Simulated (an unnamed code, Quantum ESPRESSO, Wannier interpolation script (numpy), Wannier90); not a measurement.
# BaZn: intrinsic spin Hall effect, part 3 of 3

Aim: the intrinsic spin Hall conductivity of BaZn and its change with filling.

Quantum ESPRESSO and Wannier90; PBEsol, plane waves, spinors with spin–orbit coupling; Wannier interpolation.

So far. Step 8 (Interpolation on dense meshes): The model follows the run's bands within 1.5 eV of the Fermi energy to 24 meV r.m.s. and 86 meV at worst, inside the 50 and 400 meV that were set as limits. Step 8 (Interpolation on dense meshes): On the meshes from coarse to fine the spin Hall component z:xy at 300 K reads 313, 313 and 312 (hbar/e) S/cm. The last step changes it by under 1 %, so at the Fermi energy the sum has settled for this model.

## 9. Spin Hall conductivity by postw90

Level of this step: PBEsol plane-wave DFT on spinors with spin-orbit coupling, PseudoDojo norm-conserving fully relativistic potentials; Wannier interpolation, rigid bands, intrinsic parts (Wannier90).

postw90 gives one component by its own formula, as a check of size and sign.

File w.win:

```
(the same file with)
berry = true
berry_task = shc
shc_method = qiao
berry_kmesh = 12 12 12
shc_alpha = 1
shc_beta = 2
shc_gamma = 3
kubo_adpt_smr = false
kubo_smr_fixed_en_width = 0.1
fermi_energy_min = 7.5106
fermi_energy_max = 9.5106
fermi_energy_step = 0.1
```

The run is started by

```bash
$ OMP_NUM_THREADS=1 mpirun -n 2 postw90.x w > shc.out
```

Output:

```text
[excerpt: banners, tables of k-points and intermediate centres left out]
                                    SYSTEM
                                    ------
                              Lattice Vectors (Ang)
                    a_1     4.078513   0.000000   0.000000
                    a_2     0.000000   4.078513   0.000000
                    a_3     0.000000   0.000000   4.078513
                   Unit Cell Volume:      67.84310  (Ang^3)
                        Reciprocal-Space Vectors (Ang^-1)
                    b_1     1.540558   0.000000   0.000000
                    b_2     0.000000   1.540558   0.000000
                    b_3     0.000000   0.000000   1.540558
 *----------------------------------------------------------------------------*
 |   Site       Fractional Coordinate          Cartesian Coordinate (Ang)     |
 +----------------------------------------------------------------------------+
 | ba   1   0.00000   0.00000   0.00000   |    0.00000   0.00000   0.00000    |
 | zn   1   0.50000   0.50000   0.50000   |    2.03926   2.03926   2.03926    |
 *----------------------------------------------------------------------------*
 *-------------------------------- POSTW90 -----------------------------------*
 |  Number of Wannier Functions               :                36             |
 |  Number of electrons per state             :                 1             |
 |  Scissor shift applied to conduction bands :             0.000             |
 |  Number of valence bands                   :       not defined             |
 |  Fermi energy     :      21 steps from    7.511 to    9.511 eV             |
 |  Output verbosity (1=low, 5=high)          :                 1             |
 |  Timing Level (1=low, 5=high)              :                 1             |
[... cut ...]
 +----------------------------------------------------------------------------+
 | Completeness relation is fully satisfied [Eq. (B1), PRB 56, 12847 (1997)]  |
 +----------------------------------------------------------------------------+
 |                  b_k Vectors (Ang^-1) and Weights (Ang^2)                  |
 |                  ----------------------------------------                  |
 |            No.         b_k(x)      b_k(y)      b_k(z)        w_b           |
 |            ---        --------------------------------     --------        |
 +----------------------------------------------------------------------------+
 |                           b_k Directions (Ang^-1)                          |
 |                           -----------------------                          |
 |            No.           x           y           z                         |
 |            ---        --------------------------------                     |
 +----------------------------------------------------------------------------+
 Reading restart information from file w.chk :
 written on   at 20:16:45 ... done
 Reading overlaps from w.mmn in get_AA_R
 Reading spin matrices from w.spn in get_SS_R : Created
 Reading spin matrices from w.spn in get_SHC_R : Created
 Reading overlaps from w.mmn in get_SHC_R
 Properties calculated in module  b e r r y
   * Spin Hall Conductivity
     Qiao's SHC (Phys.Rev.B 98.214402)
     Fermi energy scan
 Calculation started
   k-points       wall      diff
 Interpolation grid: 12 12 12
 Using fixed smearing
       fixed smearing width    0.100 eV
 Output data files related to Spin Hall conductivity:
   * w-shc-fermiscan.dat
 All done: postw90 exiting
```

T = 0 K, mesh [12, 12, 12]. Table of spin Hall conductivity, z:xy by shift of the Fermi energy, zero at the Fermi energy typed for the model:

| shift of the Fermi energy (eV) | spin Hall conductivity, z:xy ((hbar/e) S/cm) |
| --- | --- |
| -1.000 | 9.3 |
| -0.900 | 13.9 |
| -0.800 | 10.4 |
| -0.700 | 16.7 |
| -0.600 | 19.1 |
| -0.500 | 36.8 |
| -0.400 | 38.3 |
| -0.300 | 182 |
| -0.200 | 161 |
| -0.100 | 179 |
| 0.000 | 302 |
| 0.100 | 441 |
| 0.200 | 280 |
| 0.300 | 272 |
| 0.400 | 354 |
| 0.500 | 281 |
| 0.600 | 346 |
| 0.700 | 354 |
| 0.800 | 148 |
| 0.900 | 32 |
| 1.000 | -232 |

The scan is centred on the Fermi energy typed for the model. At zero temperature and on this coarse mesh it is a rough check: at zero shift it gives 302, and the dense sum at 300 K gave 312 for this component, at a Fermi energy moved by +55 meV. The two also damp close pairs of states differently (0.1 and 0.02 eV), which matters where spin–orbit splittings are that small.

## 10. Size in conductance quanta

The volume an atom is 33.92 Å³, and its cube root, d = 3.24 Å, serves as a length scale. One conductance quantum over that length gives (e²/h)/d = 3.874×10⁻⁵ S / 3.24×10⁻⁸ cm = 1196 S/cm. The computed 312 (ħ/e) × S/cm is 0.26 of that. For a sample with a resistivity of 50 μΩ cm (σ = 2×10⁴ S/cm, a value assumed for the example) the spin Hall angle, θ = (2e/ħ) σ_s/σ, would be 2 × 312/20000 = 3.1 %; authors who leave out the factor 2 quote half of that.

## 11. Outcome

```json
{
 "spin Hall conductivity z:xy (spin:current,field) at 300 K": "312 (hbar/e) S/cm",
 "Wannier functions": "36, miss along the path 24 meV r.m.s. near the Fermi energy"
}
```

In words: The spin Hall conductivity z:xy is 312 (hbar/e) S/cm. Within ±1.0 eV this spin Hall component is largest in size, about 589, with the Fermi energy shifted by 0.65 eV; away from zero shift the mesh wasn't checked. Only the intrinsic part is computed; wherever there are carriers, scattering adds side-jump and skew parts of either sign. The cell comes from a database of computed structures and need not be a phase that has been made.

[Logs and program files are shortened in this print: banners, set-up blocks, solver, clock and traceback lines can be left out without a mark of their own.]

[Logs are printed without paths, hosts, clocks, repeated set-up lines and the standing remarks that a program may print on its own settings, such as how far it seeks lower states.]

[Hosts, paths, dates, database ids (printed as entryN), source tags and the programs' standing remarks are cut or masked in the printed files.]

[Where a cell is said to come from a database of computed structures, the database is the Materials Project.]

[Lattice constants of own cells that a recipe calls measured were typed without a cited source.]

[This study's Quantum ESPRESSO runs used version 7.5.]
